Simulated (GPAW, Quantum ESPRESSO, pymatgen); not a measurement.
# Which functional reproduces the cell of Silicon?, part 2 of 2

A determination of Silicon (doi:10.1107/S0021889875010965, 1975; from the Crystallography Open Database) has the symmetry Fd-3m by its coordinates and, in the standard setting, a = 5.4309 Å, at 298.15 K. Of 3 other database entries left by a screen for date, conditions and known doubts (one for each paper, copies merged, outliers from papers on other subjects dropped), 3 agree within 0.3 % on the edges; their volumes differ by -0.2 to 0.0 %. An edge of 5.4313 Å at 300 K is reported in pmc:8086158. The database also has entries of this formula in Cmce, P6_3/mmc and Ia-3, which weren't examined. The calculations give a static lattice, without the thermal and zero-point expansion that the measured cell holds, so a cell somewhat smaller than measured can be the better one. How near does each level of theory come, and at what cost?

Plane-wave DFT relaxations.

So far, conv a (Å): step 2 (PBE, the base run (Quantum ESPRESSO, GBRV 1.5 ultrasoft)) 5.47; step 3 (PBEsol GBRV ultrasoft, pseudo files Si: si_pbesol_v1.uspp.F.UPF) 5.43; step 4 (LDA GBRV ultrasoft, pseudo files Si: si_lda_v1.uspp.F.UPF) 5.40; step 5 (rVV10 GBRV ultrasoft) 5.50.

### 6. rev-vdW-DF2

Level of this step: DFT, rev-vdW-DF2, plane waves, GBRV 1.5 ultrasoft potentials, scalar-relativistic, no spin, cell and ions relaxed at zero pressure, no thermal or zero-point expansion (Quantum ESPRESSO).

rev-vdW-DF2 pairs the second vdW-DF kernel with a softer exchange; it runs on the PBE potentials.

pw.in

```
&control
  calculation = 'vc-relax'
  pseudo_dir = './'
  outdir = './tmp'
  disk_io = 'none'
  tstress = .true.
  tprnfor = .true.
  forc_conv_thr = 3.89e-04
  etot_conv_thr = 1.0e-4
  nstep = 60
/
&system
  ibrav = 0
  nat = 2
  ntyp = 1
  ecutwfc = 40
  ecutrho = 240
  occupations = 'smearing'
  smearing = 'fd'
  degauss = 0.00367
  input_dft = 'vdw-df2-b86r'
/
&electrons
  conv_thr = 1.0e-08
  mixing_beta = 0.4
  electron_maxstep = 120
/
&ions
/
&cell
  press_conv_thr = 0.15
/
ATOMIC_SPECIES
  Si 28.085 si_pbe_v1.uspp.F.UPF
CELL_PARAMETERS angstrom
  0.00000000 2.71547050 2.71547050
  2.71547050 0.00000000 2.71547050
  2.71547050 2.71547050 0.00000000
ATOMIC_POSITIONS crystal
  Si 0.00000000 0.00000000 0.00000000
  Si 0.25000000 0.25000000 0.25000000
K_POINTS automatic
  11 11 11 0 0 0
```

Launch:

```sh
$ OMP_NUM_THREADS=1 mpirun -n 4 pw.x -nk 4 -in pw.in > pw.x.log
```

What it wrote:

```text
[banner, memory and clock lines left out]
Program PWSCF v.7.5 starts

          URL

     IMPORTANT: XC functional enforced from input :
     Exchange-correlation= VDW-DF2-B86R
                           (   1   4  26   0   2   0   0)
     Any further DFT definition will be discarded
     Please, verify this is what you really want

     Message from routine setup:
     using ibrav=0 with symmetry is DISCOURAGED, use correct ibrav instead

[...]
0.00000000   0.00000000   0.00000002            0.00        0.00        0.00

     Message from routine punch:
     Nothing written, as per user request (disk_io='none')

     [... timings left out ...]
Note: The following floating-point exceptions are signalling: IEEE_UNDERFLOW_FLAG
Note: The following floating-point exceptions are signalling: IEEE_UNDERFLOW_FLAG
Note: The following floating-point exceptions are signalling: IEEE_UNDERFLOW_FLAG
Note: The following floating-point exceptions are signalling: IEEE_UNDERFLOW_FLAG
[key lines of the parts left out:]
!    total energy              =     -19.24889741 Ry
the Fermi energy is     6.2866 ev
convergence has been achieved in   7 iterations
```

Run time: 25 s. Hardware: 4 MPI ranks of Arm Neoverse V2, shared host; peak memory 0.3 GiB; 100 s of CPU time.

Conventional cell: a = 5.4610 Å (+0.55 %); volume 20.358 Å³ an atom.

rev-vdW-DF2: volume error +1.7 %, against +2.0 % for PBE; the edges move by 0.12 % at most.

### 7. PBE (GPAW)

PBE is run once more in GPAW, as an independent check.

An ASE script drives it: GPAW 26.7.0, plane waves to 700 eV, k-mesh 11×11×11, Fermi–Dirac 0.05 eV, symmetry fixed, BFGS on atoms and cell to 0.01 eV/Å.

Launch:

```sh
$ OMP_NUM_THREADS=1 mpirun -n 4 gpaw python run.py > run.log
```

What it wrote:

```text
Step     Time          Energy          fmax
BFGS:    0 --:--:--      -10.792847        0.285646
BFGS:    1 --:--:--      -10.795901        0.212667
BFGS:    2 --:--:--      -10.799785        0.005725
converged: True
cell: [ 3.87105  3.87105  3.87105 60.      60.      60.     ]
pressure (GPa): 0.045
```

Conventional cell: a = 5.4745 Å (+0.80 %); volume 20.509 Å³ an atom.

PBE (GPAW): volume error +2.4 %, against +2.0 % for PBE; the edges move by 0.12 % at most.

### 8. PBE-D3(BJ)

Semilocal functionals miss long-range dispersion, so an attractive term is added, which should shrink the cell.

pw.in, as its differences from that of step 6:

```diff
@@ -20,3 +20,5 @@
   degauss = 0.00367
-  input_dft = 'vdw-df2-b86r'
+  vdw_corr = 'dft-d3'
+  dftd3_version = 4
+  dftd3_threebody = .false.
 /
```

Launch:

```sh
$ OMP_NUM_THREADS=1 mpirun -n 4 pw.x -nk 4 -in pw.in > pw.x.log
```

What it wrote:

```text
[banner, memory and clock lines left out]
Program PWSCF v.7.5 starts

          URL

     Message from routine setup:
     using ibrav=0 with symmetry is DISCOURAGED, use correct ibrav instead

     G-vector sticks info

     bravais-lattice index     =            0
     lattice parameter (alat)  =       7.2570  a.u.
     unit-cell volume          =     270.2476 (a.u.)^3
     number of atoms/cell      =            2
[...]
Total force =     0.000000     Total SCF correction =     0.000000

     Computing stress (Cartesian axis) and pressure

          total   stress  (Ry/bohr**3)                   (kbar)     P=        0.04
[...]
0.00000000   0.00000025   0.00000000            0.00        0.04        0.00
   0.00000000   0.00000000   0.00000025            0.00        0.00        0.04

     Message from routine punch:
     Nothing written, as per user request (disk_io='none')

     [... timings left out ...]
[key lines of the parts left out:]
!    total energy              =     -19.23931753 Ry
the Fermi energy is     6.5376 ev
convergence has been achieved in   8 iterations
```

It took 6.7 s on 4 MPI ranks; peak memory 0.3 GiB; 26 s of CPU time.

Conventional cell: a = 5.4187 Å (-0.22 %); volume 19.888 Å³ an atom.

PBE-D3(BJ): volume error -0.7 %, against +2.0 % for PBE; the edges move by 0.90 % at most.

### 9. Side by side

| run | Δa (%) | ΔV (%) | wall time |
| --- | --- | --- | --- |
| PBE | +0.68 | +2.0 | 8.1 s |
| PBEsol | +0.02 | +0.1 | 6.3 s |
| LDA | -0.56 | -1.7 | 7.5 s |
| rVV10 | +1.21 | +3.7 | 14 s |
| rev-vdW-DF2 | +0.55 | +1.7 | 25 s |
| PBE (GPAW) | +0.80 | +2.4 | – |
| PBE-D3(BJ) | -0.22 | -0.7 | 6.7 s |

Quantum ESPRESSO times are on 4 MPI ranks of Arm Neoverse V2, shared host.

### 10. Results

| Quantity | Value |
| --- | --- |
| measured volume | 20.023 Å³ an atom |
| range over the levels shown, base settings | -1.7 to +3.7 % |
| a, PBEsol | 5.4320 Å (measured 5.4309 Å) |

**Reading.** Among the levels shown here at base settings, second runs of a level in another program or with other potentials apart, nearest the measured volume is PBEsol (+0.1 %) and furthest rVV10 (+3.7 %). Thermal and zero-point motion add to the measured volume, from a few tenths of a percent in stiff or open networks to a few percent in soft salts, soft metals and crystals of the lightest elements, and a static lattice lacks it, so the fair target lies somewhat below the measured value, by an amount that wasn't calculated. The other entries differ from the reference by up to 0.2 % in volume. The order among levels that lie close together is therefore not settled, and convergence was looked at for the base level at most. LDA and PBE bracket the measured volume, as they mostly do. Dispersion changes the volume by -2.7 points in PBE-D3(BJ). PBE (GPAW) lands +0.4 points from the PBE run in Quantum ESPRESSO; its own cutoff and mesh weren't tested. Among the Quantum ESPRESSO levels shown, wall times run from 6.3 s (PBEsol) to 25 s (rev-vdW-DF2); they depend on the number of relaxation steps and on a shared host as well as on the functional. The series held 12 more runs that this account leaves out, of which 2 used unsound settings on purpose. Further levels at base settings are among them, so «nearest», «furthest» and the ranges hold for the levels shown alone.

[Logs are printed without paths, hosts, clocks, repeated set-up lines and the standing remarks that a program may print on its own settings, such as how far it seeks lower states.]

[Hosts, paths, dates, database ids (printed as entryN), source tags and the programs' standing remarks are cut or masked in the printed files.]

[Quantum ESPRESSO's closing line is left out.]
